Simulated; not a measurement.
# Magnetic starts on NiTe2 (Melonite)

Several magnetic starts are tried on NiTe2 (Melonite).

Method: PBEsol with U = 4.8 eV on Ni d; plane waves, collinear spin, no spin–orbit coupling.

The database entry behind the starting cell differs from later determinations by our own check (c about 0.7 % long), so it need not match the best structure at ambient conditions.

## 1. The starting structure

Symmetry: P-3m1, No. 164, trigonal system. Conventional cell: a = 3.861 Å, b = 3.861 Å, c = 5.297 Å, α = 90.00°, β = 90.00°, γ = 120.00°. Nearest to Ni lie 6 Te at 2.59 Å. Te has 3 Ni at 2.59 Å nearest. Farther neighbours and most contacts between anions are not listed.

## 2. Which atoms carry moments

One run in the crystal's own cell, under PBEsol with U = 4.8 eV on Ni d, shows which elements keep a moment. Transition or f elements with 0.3 μB or more enter the spin model; moments induced on other atoms do not.

The input, input.yaml:

```yaml
crystal:
  lattice:
    - [3.861, 0.0, 0.0]
    - [-1.9305, 3.343724084, 0.0]
    - [0.0, 0.0, 5.297]
  atoms:
    - { symbol: Ni, position: [0.0, 0.0, 0.0], spin: 2.0 }
    - { symbol: Te, position: [0.333333333, 0.666666667, 0.25] }
    - { symbol: Te, position: [0.666666667, 0.333333333, 0.75] }
magnetization:
  spin_polarized: true
kpoints:
  mp_grid: { grid: [8, 8, 5] }
hamiltonian:
  xc: pbesol
  hubbard: { sites: [{ species: Ni, l: d, u_eff: 4.8 }] }
scf:
  occupations: { method: fermi_dirac, width: 0.05 }
output:
  eigenvalues: true
```

Run with:

```bash
> dft run input.yaml --threads 2 --pin off --max-ram 5120MiB --backend cpu --events-out ev --progress --plain --runs-dir out
```

Numbers of over 12 decimals in the logs are rounded to 6 here.

The program printed:

```text
Ni: projections on atomic orbitals take those of the free atom [Ne] 3s2 3p6 3d8 4s2, of charge +0.00 (hamiltonian.pseudopotentials.projection_atoms); the dataset's partial waves leave at most 1.6e-6 of an orbital's norm unspanned inside its sphere
Te: projections on atomic orbitals take those of the free atom [Kr] 4d10 5s2 5p4, of charge +0.00 (hamiltonian.pseudopotentials.projection_atoms); the dataset's partial waves leave at most 7.8e-6 of an orbital's norm unspanned inside its sphere
Engine: dft, aarch64-unknown-linux-gnu
Pseudopotentials: kind: paw
Pseudopotential: Ni, paw, valence charge 18, recommended cutoff 420 eV (normal), Ni.paw
Pseudopotential: Te, paw, valence charge 16, recommended cutoff 420 eV (normal), Te.paw
Functional definition: PBEsol
  exchange = pbesol_x
  correlation = pbesol_c
Crystal: 3 atoms, lattice volume = 68.385 Å³
Basis set: ecut = 420 eV, 1325 PW (Γ)
Bands: 32, of which v1, the nominal top of the filled ones, is band 25 counted from 1 (24 counted from 0)
Symmetry: 12 space group operations
Space group: P-3m1 (ITA 164), of the structure as read, at distance tolerance 4.1e-5 Å
Magnetic group: BNS 164.85 (UNI 1315), of the structure as read, at distance tolerance 4.1e-5 Å
k-points: 40 of 320
Non-local potential: Ni, projectors of the file, l = 0: 3, l = 1: 2, l = 2: 3, l = 3: 1
Non-local potential: Te, projectors of the file, l = 0: 2, l = 1: 2, l = 2: 2, l = 3: 2
PAW form: soft (Blöchl's): semilocal exchange-correlation on the pseudo side does not see the compensation charge
PAW frozen core: Ni, regenerated for the run's functional, and the local potential with it (the file was generated under x = pbe(κ = 0.804, μ = 0.219515), c = pbe(β = 0.066725))
PAW frozen core: Te, regenerated for the run's functional, and the local potential with it (the file was generated under x = pbe(κ = 0.804, μ = 0.219515), c = pbe(β = 0.066725))
PAW one-centre angular grid: Ni, 590 points (default); XC on 64 Gauss nodes
PAW one-centre angular grid: Te, 590 points (default); XC on 64 Gauss nodes
Initial density: superposition of atomic densities (chi_scale 0.1, normalization cell)
Starting moments: Σ|m| = 2 μB on 1 of 3 sites
Initial wavefunctions: pseudopotential atomic-orbital guess
Functional: x = pbesol(κ = 0.804, μ = 0.123457), c = pbesol(β = 0.046)
SCF iter   1: F=—  HF=-19607.674368 eV  |F-HF|=—  |Δ(HF+E_count)|=         —  Δρ=1.66e-1 (↑2.10e-2 ↓1.66e-1)  dr2=1.74e1  dr2_m=5.07e0  M=0.261 μB ∫|m|=0.383 μB  β_m=0.30  ethr=3.10e-3  ⟨swp⟩=6.9  Hψ=10837  notcnv=0  defer=20
preconditioner: auto → Kerker (q_TF=auto, 2.590 Å⁻¹)  [metal: Δε(μ)=0.027 eV  Ē_g=10.846 eV  σ=0.050 eV  W_gap=0.13  n_scr=22 (ndim 8)  ℏωp=21.1 eV  f_vac=0.004  D(μ)=1.49/eV (n_scr^D=8)]
[...]
Mixer restart at iter 8: flushing history
spin-set hold released at iteration 8 (site moments contracting): the magnetisation degrees of freedom join the quasi-Newton model from the next iteration; the mixer history was flushed
SCF iter   9: F=—  HF=-19606.635470 eV  |F-HF|=—  |Δ(HF+E_count)|=   1.14e-2  Δρ=8.37e-3 (↑7.42e-3 ↓8.37e-3)  dr2=1.85e-3  dr2_m=3.89e-2  M=0.365 μB ∫|m|=0.612 μB  β_m=0.52  ethr=1.17e-4  ⟨swp⟩=2.0  Hψ=3193  notcnv=0  defer=99
[...]
SCF 1 converged in 20 iterations: F = -19606.654145 eV  dr2 = 6.84e-10
[...]
Symmetry: 1 space group operations
k-points: 162 of 320 (time reversal used)
[...]
spin=Collinear: Kerker preconditioning applied to the charge; magnetization (m = ρ↑ − ρ↓) channel mixes plain (no charge-response kernel on spin).
[...]
SCF 2 converged in 15 iterations: F = -19606.654145 eV  dr2 = 2.40e-9
an SCF from ferromagnetic starting moments (2.00, 0.00, 0.00 Bohr magnetons, atom by atom) closed no lower than the state that the run had reached (+0.00 meV in free energy), which stands; the SCF set out from the atoms and, under a Hubbard term, can stand on another filling of the shells than the run's state, so that by this SCF it is not known whether that order lies lower
SCF converged after 20 iterations
Magnetization: 0.2637 μB (25.1319 up, 24.8681 down)
Absolute magnetization: 0.3528 μB (∫|ρ↑−ρ↓|, with the PAW one-centre terms)
Spin contamination: 0.0328 ħ² per cell (⟨S²⟩ above its minimum at these occupations)
Per-site moments (μB) at R_I (Å): [(0.269710, 1.069541), (-0.00482329, 1.069541), (-0.00482329, 1.069541)]
Free energy (F): -19606.654145 eV
Harris-Foulkes:  -19606.654145 eV  (|F-HF|=4.37e-11)
Internal energy: -19606.640685 eV  (E = F + TS)
E sigma→0 (E₀):  -19606.647415 eV
Entropy (-TS):   -0.013460 eV (-4.487 meV/atom)
Fermi energy:    11.979813 eV
--- Per-component energies (eV) ---
  E_band       = -825.550508
  E_kinetic    = 648.541904
  E_local      = -7052.832603  (includes V_loc(G=0)·N_el)
  E_nonlocal   = 29.303109
  E_hartree    = 3591.387541
  E_xc         = -331.406353
  E_vxc        = -317.954814  (∫ρ·V_xc dr)
  E_hubbard    = 1.970611  (on-site DFT+U / exact-exchange correction)
  E_vhub       = -17.603163  (the Hubbard potential's part of the band-sum identity)
  E_paw        = -10772.024951  (= ΣΔE_a)
  E_vpaw       = -1297.781276  (= ΣTr[D̂ρ^β])
  E_aug_tail   = 0.000169  (compensation charges beyond the density's cutoff)
  E_ewald      = -5722.527031
  E_core_change = 0.946919  (= ΣΔE_core)
  E_smearing   = -0.013460  (= −TS)
  E_closure    = 0.000000  (closes the sum)
  Σ components = -19606.654145   (vs F -19606.654145, Δ=0.00e0)
--- Band table (eV; the first three rows and the last of 80) ---
  k-point 0 ↑: bands = [... 21 lower, 9.2492, 12.4143, 12.4143, 12.7644, 12.7644, 14.3553, 15.6408, 17.5803, ... 3 higher]
  k-point 1 ↑: bands = [... 21 lower, 9.3306, 12.1237, 12.1237, 13.1210, 13.1210, 13.3792, 15.8919, 17.9338, ... 3 higher]
  k-point 2 ↑: bands = [... 21 lower, 9.8321, 11.5496, 11.8789, 11.8789, 13.4892, 13.4892, 16.5464, 17.6845, ... 3 higher]
  k-point 39 ↓: bands = [... 21 lower, 9.1739, 9.3353, 9.6604, 9.9307, 13.5929, 14.1021, 18.0142, 19.1948, ... 3 higher]
Occupation matrices written to <dir>
```

Wall time 69 s (2 threads of Arm Neoverse V1, shared host); peak memory 0.81 GiB.

Spin moment in the sphere by atom:

```tsv
atom	spin moment in the sphere (μB)
Ni1	0.270
Te2	-0.005
Te3	-0.005
```

The run ends ferromagnetic; no element reaches 0.3 μB.

## 3. Parallel start

The parallel start is run again with a narrower occupation width, which is kinder to small moments.

input.yaml: that of step 2 with these lines changed.

```diff
@@ -17,3 +17,3 @@
 scf:
-  occupations: { method: fermi_dirac, width: 0.05 }
+  occupations: { method: fermi_dirac, width: 0.04 }
 output:
```

The program printed:

```text
[...]
Crystal: 3 atoms, lattice volume = 68.385 Å³
Basis set: ecut = 420 eV, 1325 PW (Γ)
Bands: 32, of which v1, the nominal top of the filled ones, is band 25 counted from 1 (24 counted from 0)
Symmetry: 12 space group operations
[...]
k-points: 40 of 320
[...]
Starting moments: Σ|m| = 2 μB on 1 of 3 sites
[...]
SCF iter   1: F=—  HF=-19607.672178 eV  |F-HF|=—  |Δ(HF+E_count)|=         —  Δρ=1.66e-1 (↑2.10e-2 ↓1.66e-1)  dr2=1.74e1  dr2_m=5.07e0  M=0.262 μB ∫|m|=0.383 μB  β_m=0.30  ethr=3.10e-3  ⟨swp⟩=7.0  Hψ=10899  notcnv=0  defer=10
[...]
SCF iter  20: F=-19606.651797 eV  HF=-19606.651797 eV  |F-HF|=7.28e-12  |Δ(HF+E_count)|=   1.43e-9  Δρ=5.55e-7 (↑5.11e-7 ↓5.55e-7)  dr2=5.15e-10  dr2_m=1.15e-10  M=0.281 μB ∫|m|=0.373 μB  ethr=7.92e-12  ⟨swp⟩=1.1  Hψ=7172  notcnv=0
SCF 1 converged in 20 iterations: F = -19606.651797 eV  dr2 = 5.15e-10
[...]
Symmetry: 1 space group operations
k-points: 162 of 320 (time reversal used)
[...]
SCF 2 converged in 15 iterations: F = -19606.651797 eV  dr2 = 4.06e-9
[...]
SCF converged after 20 iterations
Magnetization: 0.2810 μB (25.1405 up, 24.8595 down)
Absolute magnetization: 0.3744 μB (∫|ρ↑−ρ↓|, with the PAW one-centre terms)
[...]
Per-site moments (μB) at R_I (Å): [(0.286778, 1.069541), (-0.00491449, 1.069541), (-0.00491449, 1.069541)]
Free energy (F): -19606.651797 eV
[...]
Internal energy: -19606.643791 eV  (E = F + TS)
E sigma→0 (E₀):  -19606.647794 eV
Entropy (-TS):   -0.008007 eV (-2.669 meV/atom)
Fermi energy:    11.984303 eV
[...]
--- Band table (eV; the first three rows and the last of 80) ---
  k-point 0 ↑: bands = [... 21 lower, 9.2328, 12.4150, 12.4150, 12.7548, 12.7548, 14.3575, 15.6407, 17.5775, ... 3 higher]
  k-point 1 ↑: bands = [... 21 lower, 9.3159, 12.1234, 12.1234, 13.1125, 13.1125, 13.3809, 15.8917, 17.9310, ... 3 higher]
  k-point 2 ↑: bands = [... 21 lower, 9.8270, 11.5491, 11.8797, 11.8797, 13.4798, 13.4798, 16.5458, 17.6830, ... 3 higher]
  k-point 39 ↓: bands = [... 21 lower, 9.1736, 9.3318, 9.6766, 9.9416, 13.5994, 14.1081, 18.0146, 19.1957, ... 3 higher]
Occupation matrices written to <dir>
```

Elapsed: 70 s, on 2 threads; peak memory 0.82 GiB; 2.3 min of CPU time.

Spin moment in the sphere by atom:

```tsv
atom	spin moment in the sphere (μB)
Ni1	0.287
Te2	-0.005
Te3	-0.005
```

The run ends ferromagnetic.

## 4. Compensated q=(0,1/2,1/2) +− start

Some crystals lose a parallel moment but keep an opposed one, so this pattern is tried.

input.yaml, the sections that differ from step 3:

```yaml
crystal:
  lattice:
    - [3.861, 0.0, 0.0]
    - [-3.861, 6.687448168, 0.0]
    - [-1.9305, 3.343724084, 5.297]
  atoms:
    - { symbol: Ni, position: [0.0, 0.0, 0.0], spin: 2.0 }
    - { symbol: Ni, position: [0.0, 0.5, 0.0], spin: -2.0 }
    - { symbol: Te, position: [0.333333333, 0.2083333335, 0.25] }
    - { symbol: Te, position: [0.333333333, 0.7083333335, 0.25] }
    - { symbol: Te, position: [0.666666667, 0.7916666665, 0.75] }
    - { symbol: Te, position: [0.666666667, 0.2916666665, 0.75] }
kpoints:
  mp_grid: { grid: [10, 5, 10] }
output:
  eigenvalues: true
  write_density: true
  write_potential: true
  elf: true
  volumetric_format: npy
# magnetization, hamiltonian, scf: as in step 3
```

The program printed:

```text
Ni: projections on atomic orbitals take those of the free atom [Ne] 3s2 3p6 3d8 4s2, of charge +0.00 (hamiltonian.pseudopotentials.projection_atoms); the dataset's partial waves leave at most 1.6e-6 of an orbital's norm unspanned inside its sphere
Te: projections on atomic orbitals take those of the free atom [Kr] 4d10 5s2 5p4, of charge +0.00 (hamiltonian.pseudopotentials.projection_atoms); the dataset's partial waves leave at most 7.8e-6 of an orbital's norm unspanned inside its sphere
Engine: dft, aarch64-unknown-linux-gnu
Pseudopotentials: kind: paw
[...]
SCF iter   9: F=—  HF=-39213.225504 eV  |F-HF|=—  |Δ(HF+E_count)|=   3.12e-2  Δρ=5.29e-3 (↑5.29e-3 ↓5.29e-3)  dr2=3.31e-3  dr2_m=3.45e-2  M=0.000 μB ∫|m|=1.125 μB  β_m=0.46  ethr=1.75e-4  ⟨swp⟩=2.0  Hψ=11190  notcnv=0  defer=744
[...]
SCF 1 converged in 23 iterations: F = -39213.304755 eV  dr2 = 1.22e-8
[...]
Symmetry: 1 space group operations
k-points: 252 of 500 (time reversal used)
[...]
spin=Collinear: Kerker preconditioning applied to the charge; magnetization (m = ρ↑ − ρ↓) channel mixes plain (no charge-response kernel on spin).
[...]
```

Run time: 8.7 min. Hardware: 2 threads; peak memory 3.2 GiB.

The run was stopped unfinished when the time set aside for it ran out, so what it printed is not taken as a result.

## 5. Compensated q=(0,0,1/2) +− start

Some crystals lose a parallel moment but keep an opposed one, so this pattern is tried.

input.yaml, the sections that differ from step 4:

```yaml
crystal:
  lattice:
    - [3.861, 0.0, 0.0]
    - [-1.9305, 3.343724084, 0.0]
    - [0.0, 0.0, 10.594]
  atoms:
    - { symbol: Ni, position: [0.0, 0.0, 0.0], spin: 2.0 }
    - { symbol: Ni, position: [0.0, 0.0, 0.5], spin: -2.0 }
    - { symbol: Te, position: [0.333333333, 0.666666667, 0.125] }
    - { symbol: Te, position: [0.333333333, 0.666666667, 0.625] }
    - { symbol: Te, position: [0.666666667, 0.333333333, 0.375] }
    - { symbol: Te, position: [0.666666667, 0.333333333, 0.875] }
kpoints:
  mp_grid: { grid: [8, 8, 3] }
output:
  eigenvalues: true
# magnetization, hamiltonian, scf: as in step 4
```

The program printed:

```text
[...]
Crystal: 6 atoms, lattice volume = 136.770 Å³
Basis set: ecut = 420 eV, 2687 PW (Γ)
Bands: 63, of which v1, the nominal top of the filled ones, is band 50 counted from 1 (49 counted from 0)
Symmetry: 12 space group operations
[...]
k-points: 25 of 192
[...]
Starting moments: Σ|m| = 4 μB on 2 of 6 sites
[...]
k-point 1 ↑: bands = [... 46 lower, 12.1662, 12.1781, 12.1781, 13.0513, 13.0513, 13.4024, 13.4024, 13.6372, ... 9 higher]
  k-point 2 ↑: bands = [... 46 lower, 11.5396, 11.6651, 11.9276, 12.4365, 12.6527, 13.1423, 13.4173, 14.1373, ... 9 higher]
  k-point 24 ↓: bands = [... 46 lower, 9.6502, 9.7263, 10.0346, 10.3741, 12.0830, 12.6311, 13.1225, 13.7612, ... 9 higher]
Occupation matrices written to <dir>
[key lines of the parts left out:]
SCF converged after 2 iterations
Magnetization: 0.5226 μB (50.2613 up, 49.7387 down)
Free energy (F): -39213.296370 eV
Fermi energy:    11.992416 eV
```

It took 4.1 min on 2 threads; peak memory 1.5 GiB; 8.1 min of CPU time.

Spin moment in the sphere by atom:

```tsv
atom	spin moment in the sphere (μB)
Ni1	0.249
Ni2	0.249
Te3	0.000
Te4	0.000
Te5	0.000
Te6	0.000
```

The run ends ferromagnetic.

## 6. Outcome

| Quantity | Value |
| --- | --- |
| start “parallel +” | ferromagnetic, largest moment 0.287 μB, 0.0 meV an atom |
| start “compensated q=(0,0,1/2) +−” | ferromagnetic, largest moment 0.249 μB, 1.5 meV an atom |

NiTe2 (Melonite) kept no moment of 0.3 μB in the first parallel run. Of the further starts the lowest ends ferromagnetic, with moments up to 0.29 μB. Moments of this size hang on the mesh and the occupation width. Energies are taken at zero occupation width, and those of different cells carry their own mesh errors.

[Logs and program files are shortened in this print: banners, set-up blocks, solver, clock and traceback lines can be left out without a mark of their own.]

[Logs are printed without paths, hosts, clocks, repeated set-up lines and the standing remarks that a program may print on its own settings, such as how far it seeks lower states.]

[Hosts, paths, dates, database ids (printed as entryN), source tags and the programs' standing remarks are cut or masked in the printed files.]

[Where a cell is said to come from a database of computed structures, the database is the Materials Project.]
